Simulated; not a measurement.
**RbFeF3: parallel and opposed starts**

A self-consistent run ends on one state, which hangs on the start. Several orders of RbFeF3 are therefore started and their energies compared.

Main program and level: unnamed code; PBEsol with U = 4.5 eV on Fe d; plane-wave spin-polarised DFT, collinear, default PAW files, self-consistent single point.

## 1. Set-up

It takes space group Pm-3m (No. 221, cubic). The conventional cell has a = 4.221 Å, b = 4.221 Å, c = 4.221 Å, α = 90.00°, β = 90.00°, γ = 90.00°. Rb has 12 F at 2.98 Å nearest. Fe has 6 F at 2.11 Å nearest. F has 2 Fe at 2.11 Å and 4 Rb at 2.98 Å nearest. Farther neighbours and most contacts between anions are not listed.

Structure file:

```cif
data_structure
_symmetry_space_group_name_H-M 'Pm-3m'
_symmetry_Int_Tables_number 221
_cell_length_a 4.2207
_cell_length_b 4.2207
_cell_length_c 4.2207
_cell_angle_alpha 90.000
_cell_angle_beta 90.000
_cell_angle_gamma 90.000
_cell_volume 75.19
loop_
_atom_site_label
_atom_site_type_symbol
_atom_site_symmetry_multiplicity
_atom_site_Wyckoff_symbol
_atom_site_fract_x
_atom_site_fract_y
_atom_site_fract_z
_atom_site_occupancy
Rb1 Rb 1 a 0.00000 0.00000 0.00000 1
Fe1 Fe 1 b 0.50000 0.50000 0.50000 1
F1 F 3 c 0.00000 0.50000 0.50000 1
```

## 2. Start 1: ferro +

The first start has every moment pointing the same way.

File input.yaml:

```yaml
crystal:
  lattice:
    - [4.220695, 0.0, 0.0]
    - [0.0, 4.220695, 0.0]
    - [0.0, 0.0, 4.220695]
  atoms:
    - { symbol: Rb, position: [0.0, 0.0, 0.0] }
    - { symbol: Fe, position: [0.5, 0.5, 0.5], spin: 4.0 }
    - { symbol: F, position: [0.0, 0.5, 0.5] }
    - { symbol: F, position: [0.5, 0.0, 0.5] }
    - { symbol: F, position: [0.5, 0.5, 0.0] }
magnetization:
  spin_polarized: true
kpoints:
  mp_grid: { grid: [6, 6, 6] }
hamiltonian:
  xc: pbesol
  hubbard:
    sites: [{ species: Fe, l: d, u_eff: 4.5 }]
    projectors: ortho-atomic
scf:
  occupations: { method: fermi_dirac, width: 0.1 }
checkpoint:
  write: ground.run
  compress: false
  write_wavefunctions: false
  write_every: 100000
```

Command:

```bash
$ dft run input.yaml --threads 8 --pin off --max-ram 15360MiB --backend cpu --events-out ev --progress --plain --runs-dir out
```

Numbers of over 12 decimals in the logs are rounded to 6 here.

The program printed:

```text
Engine: dft, x86_64-unknown-linux-gnu
Pseudopotentials: kind: paw
Pseudopotential: Rb, paw, valence charge 9, recommended cutoff 420 eV (normal), Rb.paw
Pseudopotential: Fe, paw, valence charge 16, recommended cutoff 420 eV (normal), Fe.paw
Pseudopotential: F, paw, valence charge 7, recommended cutoff 420 eV (normal), F.paw
Functional definition: PBEsol
  exchange = pbesol_x
  correlation = pbesol_c
Crystal: 5 atoms, lattice volume = 75.189 Å³
Basis set: ecut = 420 eV, 1419 PW (Γ)
Bands: 30, of which v1, the nominal top of the filled ones, is band 23 counted from 1 (22 counted from 0)
Symmetry: 48 space group operations
Space group: Pm-3m (ITA 221), of the structure as read, at distance tolerance 4.2e-5 Å
Magnetic group: BNS 221.92 (UNI 1594), of the structure as read, at distance tolerance 4.2e-5 Å
k-points: 20 of 216
Non-local potential: Rb, projectors of the file, l = 0: 3, l = 1: 2, l = 2: 2
Non-local potential: Fe, projectors of the file, l = 0: 3, l = 1: 2, l = 2: 3, l = 3: 1
Non-local potential: F, projectors of the file, l = 0: 2, l = 1: 2, l = 2: 1
PAW form: soft (Blöchl's): semilocal exchange-correlation on the pseudo side does not see the compensation charge
PAW frozen core: Rb, regenerated for the run's functional, and the local potential with it (the file was generated under x = pbe(κ = 0.804, μ = 0.219515), c = pbe(β = 0.066725))
PAW frozen core: Fe, regenerated for the run's functional, and the local potential with it (the file was generated under x = pbe(κ = 0.804, μ = 0.219515), c = pbe(β = 0.066725))
PAW frozen core: F, regenerated for the run's functional, and the local potential with it (the file was generated under x = pbe(κ = 0.804, μ = 0.219515), c = pbe(β = 0.066725))
PAW one-centre angular grid: Rb, 110 points (default); XC on 64 Gauss nodes
PAW one-centre angular grid: Fe, 590 points (default); XC on 64 Gauss nodes
PAW one-centre angular grid: F, 110 points (default); XC on 64 Gauss nodes
Initial density: superposition of atomic densities (chi_scale 0.1, normalization cell, long waves kept (reshape's long-wave potential 0.00 eV rms))
Starting moments: Σ|m| = 4 μB on 1 of 5 sites
Initial wavefunctions: pseudopotential atomic-orbital guess
Functional: x = pbesol(κ = 0.804, μ = 0.123457), c = pbesol(β = 0.046)
SCF iter   1: F=—  HF=-10083.497750 eV  |F-HF|=—  |Δ(HF+E_count)|=         —  Δρ=4.08e-1 (↑1.59e-1 ↓4.08e-1)  dr2=2.06e2  dr2_m=1.64e1  M=1.048 μB ∫|m|=1.057 μB  β_m=0.30  ethr=3.10e-3  ⟨swp⟩=6.1  Hψ=5171  notcnv=0
preconditioner: auto → Kerker (q_TF=auto, 2.514 Å⁻¹)  [metal: Δε(μ)=0.016 eV  Ē_g=13.198 eV  σ=0.100 eV  W_gap=0.04  n_scr=18 (ndim 8)  ℏωp=25.7 eV  f_vac=0.009  D(μ)=8.84/eV (n_scr^D=122)]
spin=Collinear: Kerker preconditioning applied to the charge; magnetization (m = ρ↑ − ρ↓) channel mixes plain (no charge-response kernel on spin).
SCF iter   2: F=—  HF=-10069.605164 eV  |F-HF|=—  |Δ(HF+E_count)|=    1.39e1  Δρ=1.11e-1 (↑5.53e-2 ↓1.11e-1)  dr2=9.03e0  dr2_m=1.55e0  M=4.204 μB ∫|m|=4.207 μB  β_m=1.00  ethr=3.10e-3  ⟨swp⟩=4.0  Hψ=3538  notcnv=0  defer=41
SCF iter   3: F=—  HF=-10067.593824 eV  |F-HF|=—  |Δ(HF+E_count)|=    2.01e0  Δρ=3.45e-2 (↑3.34e-2 ↓3.45e-2)  dr2=2.16e0  dr2_m=2.51e-3  M=4.025 μB ∫|m|=4.032 μB  β_m=0.30  ethr=3.10e-3  ⟨swp⟩=3.2  Hψ=2863  notcnv=0  defer=2
SCF iter   4: F=—  HF=-10067.904881 eV  |F-HF|=—  |Δ(HF+E_count)|=   3.11e-1  Δρ=1.75e-2 (↑1.75e-2 ↓1.12e-2)  dr2=5.78e-1  dr2_m=3.16e-2  M=4.000 μB ∫|m|=4.007 μB  β_m=1.00  ethr=3.10e-3  ⟨swp⟩=3.4  Hψ=2864  notcnv=0  defer=20
SCF iter   5: F=—  HF=-10067.940520 eV  |F-HF|=—  |Δ(HF+E_count)|=   3.56e-2  Δρ=9.04e-3 (↑9.04e-3 ↓5.56e-3)  dr2=1.48e-1  dr2_m=5.73e-3  M=4.000 μB ∫|m|=4.012 μB  β_m=1.00  ethr=1.26e-3  ⟨swp⟩=3.4  Hψ=2395  notcnv=0  defer=31
SCF iter   6: F=—  HF=-10067.968534 eV  |F-HF|=—  |Δ(HF+E_count)|=   2.80e-2  Δρ=7.02e-3 (↑6.96e-3 ↓7.02e-3)  dr2=1.33e-1  dr2_m=8.94e-4  M=4.000 μB ∫|m|=4.016 μB  β_m=1.00  ethr=3.22e-4  ⟨swp⟩=2.9  Hψ=2543  notcnv=0  defer=33
SCF iter   7: F=—  HF=-10068.004465 eV  |F-HF|=—  |Δ(HF+E_count)|=   3.59e-2  Δρ=1.48e-3 (↑1.48e-3 ↓1.38e-3)  dr2=5.67e-3  dr2_m=2.54e-4  M=4.000 μB ∫|m|=4.013 μB  β_m=0.30  ethr=2.89e-4  ⟨swp⟩=2.2  Hψ=2385  notcnv=0  defer=28
Mixer restart at iter 7: flushing history
spin-set hold released at iteration 7 (site moments contracting): the magnetisation degrees of freedom join the quasi-Newton model from the next iteration; the mixer history was flushed
SCF iter   8: F=—  HF=-10068.029464 eV  |F-HF|=—  |Δ(HF+E_count)|=   2.50e-2  Δρ=1.89e-3 (↑1.89e-3 ↓9.38e-4)  dr2=4.53e-3  dr2_m=3.99e-4  M=4.000 μB ∫|m|=4.013 μB  β_m=0.65  ethr=1.23e-5  ⟨swp⟩=2.0  Hψ=2148  notcnv=0  defer=28
SCF iter   9: F=—  HF=-10068.057955 eV  |F-HF|=—  |Δ(HF+E_count)|=   2.85e-2  Δρ=9.16e-4 (↑6.36e-4 ↓9.16e-4)  dr2=2.09e-3  dr2_m=3.59e-5  M=4.000 μB ∫|m|=4.015 μB  β_m=0.61  ethr=9.86e-6  ⟨swp⟩=2.0  Hψ=2175  notcnv=0  defer=28
[...]
SCF 1 converged in 15 iterations: F = -10068.057402 eV  dr2 = 1.64e-8
  greatest PAW one-centre occupation: 1.005 electrons in one spin orbital (limit 2), on the Fe atom at site 1 (counted from 0), in its partial waves of l = 1
Symmetry: 12 space group operations
k-points: 32 of 216
Initial density: read from a saved state, or passed on in memory by an earlier SCF of this step, an earlier step, the calling program or the single point that the run made first
Starting moments: Σ|m| = 4 μB on 1 of 5 sites; this step starts from the density that it was given
[...]
preconditioner: auto → Resta (q_TF=auto, 2.514 Å⁻¹)  ε∞=3.9  [insulator: Δε(μ)=2.858 eV  Ē_g=15.626 eV  σ=0.100 eV  W_gap=1.00  n_scr=18 (ndim 8)  ℏωp=26.4 eV  f_vac=0.054  D(μ)=0.00/eV (n_scr^D=0)  ε∞_Penn≈3.9]
spin=Collinear: Resta preconditioning applied to the charge; magnetization (m = ρ↑ − ρ↓) channel mixes plain (no charge-response kernel on spin).
[...]
SCF 2 converged in 6 iterations: F = -10069.227106 eV  dr2 = 7.63e-9
  greatest PAW one-centre occupation: 1.006 electrons in one spin orbital (limit 2), on the Fe atom at site 1 (counted from 0), in its partial waves of l = 1
Symmetry: 8 space group operations
k-points: 52 of 216
[...]
spin=Collinear: Resta preconditioning applied to the charge; magnetization (m = ρ↑ − ρ↓) channel mixes plain (no charge-response kernel on spin).
[...]
SCF 3 converged in 6 iterations: F = -10069.246615 eV  dr2 = 2.83e-8
[...]
eigensolver tolerance schedule: the retry pair's looser diagonalisation over-reported the residual by 3820.73 of it (diagonalisation noise at 0.46 of the residual, at the tolerance the schedule requests for it); recorded, not acted on — ethr = c·dr2/N_el stays at c = 1.0e-1
preconditioner: auto → Resta (q_TF=auto, 2.514 Å⁻¹)  ε∞=3.9  [insulator: Δε(μ)=2.911 eV  Ē_g=15.614 eV  σ=0.100 eV  W_gap=1.00  n_scr=18 (ndim 8)  ℏωp=26.4 eV  f_vac=0.054  D(μ)=0.00/eV (n_scr^D=0)  ε∞_Penn≈3.9]
spin=Collinear: Resta preconditioning applied to the charge; magnetization (m = ρ↑ − ρ↓) channel mixes plain (no charge-response kernel on spin).
SCF iter   2: F=—  HF=-10069.246615 eV  |F-HF|=—  |Δ(HF+E_count)|=   1.32e-6  Δρ=2.69e-6 (↑2.69e-6 ↓1.18e-6)  dr2=2.74e-9  dr2_m=1.66e-9  M=4.000 μB ∫|m|=4.008 μB  β_m=0.37  ethr=6.65e-11  ⟨swp⟩=6.4  Hψ=12914  notcnv=0
SCF iter   3: F=-10069.246615 eV  HF=-10069.246615 eV  |F-HF|=1.16e-10  |Δ(HF+E_count)|=   1.03e-9  Δρ=9.28e-7 (↑9.28e-7 ↓8.32e-7)  dr2=2.34e-10  dr2_m=4.25e-10  M=4.000 μB ∫|m|=4.008 μB  ethr=5.95e-12  ⟨swp⟩=1.0  Hψ=9047  notcnv=0
SCF 4 converged in 3 iterations: F = -10069.246615 eV  dr2 = 2.34e-10
Symmetry: 4 space group operations
k-points: 80 of 216
Initial wavefunctions: those read from a saved state, or passed on in memory by an earlier step or the calling program
iter 1 solved again at ethr=1.00e-12 eV; its pass at ethr=2.17e-6 eV (dr2=2.35e-10 eV) is discarded
SCF iter   1: F=—  HF=-10069.246615 eV  |F-HF|=—  |Δ(HF+E_count)|=         —  Δρ=9.28e-7 (↑9.28e-7 ↓8.33e-7)  dr2=2.35e-10  dr2_m=4.25e-10  M=4.000 μB ∫|m|=4.008 μB  ethr=1.00e-12  ⟨swp⟩=1.0  Hψ=23568  notcnv=0
spin=Collinear: Resta preconditioning applied to the charge; magnetization (m = ρ↑ − ρ↓) channel mixes plain (no charge-response kernel on spin).
SCF iter   2: F=—  HF=-10069.246615 eV  |F-HF|=—  |Δ(HF+E_count)|=   8.27e-9  Δρ=1.60e-5 (↑1.09e-5 ↓1.60e-5)  dr2=1.32e-7  dr2_m=5.55e-8  M=4.000 μB ∫|m|=4.008 μB  ethr=2.17e-6  ⟨swp⟩=1.0  Hψ=16773  notcnv=0
SCF iter   3: F=-10069.246615 eV  HF=-10069.246615 eV  |F-HF|=4.09e-9  |Δ(HF+E_count)|=   2.83e-9  Δρ=2.43e-6 (↑2.43e-6 ↓1.79e-6)  dr2=4.62e-9  dr2_m=9.15e-10  M=4.000 μB ∫|m|=4.008 μB  ethr=2.17e-10  ⟨swp⟩=1.0  Hψ=10282  notcnv=0
an SCF along what the orbitals of the run's state read of its open shells (or to have them read: on a GPU, or by another smearing), with 44 of the crystal's symmetry operations given up (80 k-points in place of 20), reached no lower state that the run goes on to. This is no proof of a minimum
k-points: 68 of 216
iter 1 solved again at ethr=1.00e-12 eV; its pass at ethr=2.17e-6 eV (dr2=2.35e-10 eV) is discarded
SCF iter   1: F=—  HF=-10069.246615 eV  |F-HF|=—  |Δ(HF+E_count)|=         —  Δρ=9.28e-7 (↑9.28e-7 ↓8.33e-7)  dr2=2.35e-10  dr2_m=4.25e-10  M=4.000 μB ∫|m|=4.008 μB  ethr=1.00e-12  ⟨swp⟩=1.0  Hψ=20045  notcnv=0
spin=Collinear: Resta preconditioning applied to the charge; magnetization (m = ρ↑ − ρ↓) channel mixes plain (no charge-response kernel on spin).
SCF iter   2: F=—  HF=-10069.246615 eV  |F-HF|=—  |Δ(HF+E_count)|=   3.65e-7  Δρ=1.71e-5 (↑7.80e-6 ↓1.71e-5)  dr2=1.73e-7  dr2_m=2.15e-8  M=4.000 μB ∫|m|=4.008 μB  ethr=2.17e-6  ⟨swp⟩=1.0  Hψ=14278  notcnv=0
SCF iter   3: F=-10069.246615 eV  HF=-10069.246615 eV  |F-HF|=1.27e-11  |Δ(HF+E_count)|=   3.60e-7  Δρ=6.24e-7 (↑6.24e-7 ↓3.70e-7)  dr2=2.35e-10  dr2_m=8.97e-11  M=4.000 μB ∫|m|=4.008 μB  ethr=2.17e-10  ⟨swp⟩=1.0  Hψ=8704  notcnv=0
an SCF along what the orbitals of the run's state read of its open shells (or to have them read: on a GPU, or by another smearing), with 44 of the crystal's symmetry operations given up (68 k-points in place of 20), reached no lower state that the run goes on to. This is no proof of a minimum
SCF converged after 3 iterations
Magnetization: 4.0000 μB (25.0000 up, 21.0000 down)
Absolute magnetization: 4.0083 μB (∫|ρ↑−ρ↓|, with the PAW one-centre terms)
Spin contamination: 0.0044 ħ² per cell (⟨S²⟩ above its minimum at these occupations)
Per-site moments (μB) at R_I (Å): [(-7.276962355749719e-5, 1.231099), (3.502701, 0.870518), (0.048690, 0.870518), (0.040812, 0.870518), (0.048690, 0.870518)]
Free energy (F): -10069.246615 eV
Harris-Foulkes:  -10069.246615 eV  (|F-HF|=1.16e-10)
Internal energy: -10069.246615 eV  (E = F + TS)
E sigma→0 (E₀):  -10069.246615 eV
Entropy (-TS):   -0.000000 eV (-0.000 meV/atom)
Fermi energy:    7.515422 eV
--- Per-component energies (eV) ---
  E_band       = -541.935429
  E_kinetic    = 1147.496773
  E_local      = -5552.099652  (includes V_loc(G=0)·N_el)
  E_nonlocal   = 632.293967
  E_hartree    = 2185.186125
  E_xc         = -477.427607
  E_vxc        = -585.478731  (∫ρ·V_xc dr)
  E_hubbard    = 0.504570  (on-site DFT+U / exact-exchange correction)
  E_vhub       = -12.971100  (the Hubbard potential's part of the band-sum identity)
  E_paw        = -4491.388076  (= ΣΔE_a)
  E_vpaw       = -541.555637  (= ΣTr[D̂ρ^β])
  E_aug_tail   = 0.006406  (compensation charges beyond the density's cutoff)
  E_ewald      = -3514.249323
  E_core_change = 0.430200  (= ΣΔE_core)
  E_smearing   = -0.000000  (= −TS)
  E_closure    = -0.000000  (closes the sum)
  Σ components = -10069.246615   (vs F -10069.246615, Δ=0.00e0)
--- Band table (eV; the first three rows and the last of 104) ---
  k-point 0 ↑: bands = [... 19 lower, 2.5946, 2.5982, 2.7016, 2.8632, 2.8821, 2.9158, 8.8533, 12.7492, ... 3 higher]
  k-point 1 ↑: bands = [... 19 lower, 2.5878, 2.7067, 2.7184, 2.8914, 3.0431, 3.1315, 9.3466, 12.9802, ... 3 higher]
  k-point 2 ↑: bands = [... 19 lower, 2.5046, 2.6539, 2.7427, 3.0224, 3.4672, 3.5232, 10.5683, 13.1301, ... 3 higher]
  k-point 51 ↓: bands = [... 19 lower, 3.2207, 5.9425, 9.9517, 10.0544, 11.0250, 11.7544, 12.7657, 12.8197, ... 3 higher]
Occupation matrices written to <dir>
```

Elapsed: 34 s, on 8 threads of Intel Xeon at 2.70GHz, shared host; peak memory 1.2 GiB; 3.4 min of CPU time.

Site moment by atom:

| atom | site moment (μB) |
| --- | --- |
| Rb1 | 0.00 |
| Fe2 | 3.50 |
| F3 | 0.05 |
| F4 | 0.04 |
| F5 | 0.05 |

The run ends ferromagnetic, with moments up to 3.50 μB.

## 3. Order 2, typed as antiferro q=(1/2,1/2,1/2) +−

Wavevectors q are in fractions of the reciprocal vectors of the first cell as typed.

Now an order with opposed moments, at the same cutoff and smearing.

To compare like with like, the orbital state of the lowest run so far is carried over.

The cell is doubled to 10 atoms to hold this order.

File input.yaml:

```yaml
crystal:
  lattice:
    - [8.44139, 0.0, 0.0]
    - [4.220695, 4.220695, 0.0]
    - [4.220695, 0.0, 4.220695]
  atoms:
    - { symbol: Rb, position: [0.0, 0.0, 0.0] }
    - { symbol: Rb, position: [0.5, 0.0, 0.0] }
    - { symbol: Fe, position: [0.75, 0.5, 0.5], spin: 4.0 }
    - { symbol: Fe, position: [0.25, 0.5, 0.5], spin: -4.0 }
    - { symbol: F, position: [0.5, 0.5, 0.5] }
    - { symbol: F, position: [0.0, 0.5, 0.5] }
    - { symbol: F, position: [0.0, 0.0, 0.5] }
    - { symbol: F, position: [0.5, 0.0, 0.5] }
    - { symbol: F, position: [0.0, 0.5, 0.0] }
    - { symbol: F, position: [0.5, 0.5, 0.0] }
magnetization:
  spin_polarized: true
kpoints:
  mp_grid: { grid: [3, 6, 6] }
hamiltonian:
  xc: pbesol
  hubbard:
    occupation_matrices:
      a1_more:
        matrix:
          - [0.9967, 0.0, 0.0, 0.0, 0.0]
          - [0.0, 0.998, 0.0, 0.0, 0.0]
          - [0.0, 0.0, 0.998, 0.0, 0.0]
          - [0.0, 0.0, 0.0, 0.9967, 0.0]
          - [0.0, 0.0, 0.0, 0.0, 0.998]
      a1_less:
        matrix:
          - [0.0851, 0.0021, 0.0, -0.0023, 0.0]
          - [0.0021, 0.0291, 0.0, 0.0036, 0.0]
          - [0.0, 0.0, 0.5128, 0.0, -0.4826]
          - [-0.0023, 0.0036, 0.0, 0.0824, 0.0]
          - [0.0, 0.0, -0.4826, 0.0, 0.5128]
    sites:
      - { site: 2, l: d, u_eff: 4.5, starting_ns: [{ spin: up, occupation_matrix: a1_more }, { spin: down, occupation_matrix: a1_less }] }
      - { site: 3, l: d, u_eff: 4.5, starting_ns: [{ spin: up, occupation_matrix: a1_less }, { spin: down, occupation_matrix: a1_more }] }
    projectors: ortho-atomic
scf:
  occupations: { method: fermi_dirac, width: 0.1 }
  lower_state_search: "off"
checkpoint:
  write: ground.run
  compress: false
  write_wavefunctions: false
  write_every: 100000
output:
  write_density: true
  write_potential: true
  elf: true
  volumetric_format: npy
```

The program printed:

```text
Warning: crystal.symmetry: narrowed to the stabiliser of the occupation matrices — unitary ops 48 → 4, anti-unitary 48 → 4; lowered by the specified shells (site 2, l: d), (site 3, l: d); largest admitted image defect 4.4e-16, smallest excluded 3.3e-5 — at a rounding scale rather than a splitting's, so precision (not physics) most likely lowered the group: (i) a fixed point transcribed at too few decimals — re-emit the block at full precision (to 7 decimals or more, rounded to nearest) from a symmetrised source (a converged report's `n_mat` / `n_mat_spinor`) (of a frozen-density pass: in the run whose state it reads); [rest of the remark cut]
[...]
Crystal: 10 atoms, lattice volume = 150.377 Å³
Basis set: ecut = 420 eV, 2891 PW (Γ)
Bands: 60, of which v1, the nominal top of the filled ones, is band 46 counted from 1 (45 counted from 0)
Symmetry: 4 space group operations
k-points: 40 of 108
[...]
Starting moments: Σ|m| = 8 μB on 2 of 10 sites
[...]
SCF iter   1: F=—  HF=-20165.892599 eV  |F-HF|=—  |Δ(HF+E_count)|=         —  Δρ=2.93e-1 (↑2.93e-1 ↓2.93e-1)  dr2=3.74e2  dr2_m=2.80e1  M=0.000 μB ∫|m|=1.610 μB  β_m=0.30  ethr=3.10e-3  ⟨swp⟩=6.5  Hψ=9412  notcnv=0  defer=55
[...]
SCF iter  13: F=-20138.555761 eV  HF=-20138.555761 eV  |F-HF|=7.10e-9  |Δ(HF+E_count)|=   4.93e-9  Δρ=2.22e-6 (↑2.22e-6 ↓2.22e-6)  dr2=1.76e-8  dr2_m=1.42e-10  M=0.000 μB ∫|m|=7.732 μB  ethr=6.45e-11  ⟨swp⟩=1.0  Hψ=6194  notcnv=0
SCF 1 converged in 13 iterations: F = -20138.555761 eV  dr2 = 1.76e-8
[...]
SCF converged after 13 iterations
an eigenvalue changed by more than its tolerance at an iteration that met the thresholds in force, so the SCF went on 1 time: the last check found none over its tolerance
Magnetization: 0.0000 μB (46.0000 up, 46.0000 down)
Absolute magnetization: 7.7341 μB (∫|ρ↑−ρ↓|, with the PAW one-centre terms)
[...]
Per-site moments (μB) at R_I (Å): [(7.344427475089388e-18, 1.231099), (-7.34442747508933e-18, 1.231099), (3.480139, 0.870518), (-3.480139, 0.870518), (-3.4399260379542327e-16, 0.870518), (3.9949147980379544e-16, 0.870518), (-2.0992148106748815e-16, 0.870518), (2.0992148106748795e-16, 0.870518), (3.790400714410403e-17, 0.870518), (-3.7820265840727393e-17, 0.870518)]
Free energy (F): -20138.555761 eV
[...]
Internal energy: -20138.555761 eV  (E = F + TS)
E sigma→0 (E₀):  -20138.555761 eV
Entropy (-TS):   -0.000000 eV (-0.000 meV/atom)
Fermi energy:    7.553008 eV
[...]
--- Specified on-site occupations, and those of the state reported ---
  electrons in the specified blocks: 12.4192 specified, 12.4530 found
  site 3 (l=d) ↑: largest change of an orbital's occupation 0.0079; electrons 1.2222 specified, 1.2377 found; spectral distance 0.0105
  site 2 (l=d) ↓: largest change of an orbital's occupation 0.0079; electrons 1.2222 specified, 1.2377 found; spectral distance 0.0105
[...]
--- Band table (eV; the first three rows and the last of 80) ---
  k-point 0 ↑: bands = [... 42 lower, 3.3834, 3.8377, 4.1968, 5.5881, 9.1534, 9.6407, 9.7719, 10.4311, ... 10 higher]
  k-point 1 ↑: bands = [... 42 lower, 3.5159, 3.8515, 4.1931, 5.5776, 9.5842, 9.6725, 9.7776, 10.3529, ... 10 higher]
  k-point 2 ↑: bands = [... 42 lower, 3.6351, 3.6832, 4.1516, 5.5744, 9.6374, 9.7972, 9.9855, 10.9274, ... 10 higher]
  k-point 39 ↓: bands = [... 42 lower, 3.7470, 3.8065, 4.1410, 5.5773, 9.6107, 9.7986, 10.1335, 10.9118, ... 10 higher]
Occupation matrices written to <dir>
```

The job ended after 8.4 s (8 threads; peak memory 1.2 GiB; 53 s of CPU time).

Site moment by atom:

| atom | site moment (μB) |
| --- | --- |
| Rb1 | 0.00 |
| Rb2 | 0.00 |
| Fe3 | 3.48 |
| Fe4 | -3.48 |
| F5 | 0.00 |
| F6 | 0.00 |
| F7 | 0.00 |
| F8 | 0.00 |
| F9 | 0.00 |
| F10 | 0.00 |

The run ends antiferromagnetic, with moments up to 3.48 μB, 6.25 meV an atom below the first run in free energy.

(Part 1 of 2 ends here.)

[Logs and program files are shortened in this print: banners, set-up blocks, solver, clock and traceback lines can be left out without a mark of their own.]

[Logs are printed without paths, hosts, clocks, repeated set-up lines and the standing remarks that a program may print on its own settings, such as how far it seeks lower states.]

[Hosts, paths, dates, database ids (printed as entryN), source tags and the programs' standing remarks are cut or masked in the printed files.]

[Where a cell is said to come from a database of computed structures, the database is the Materials Project.]
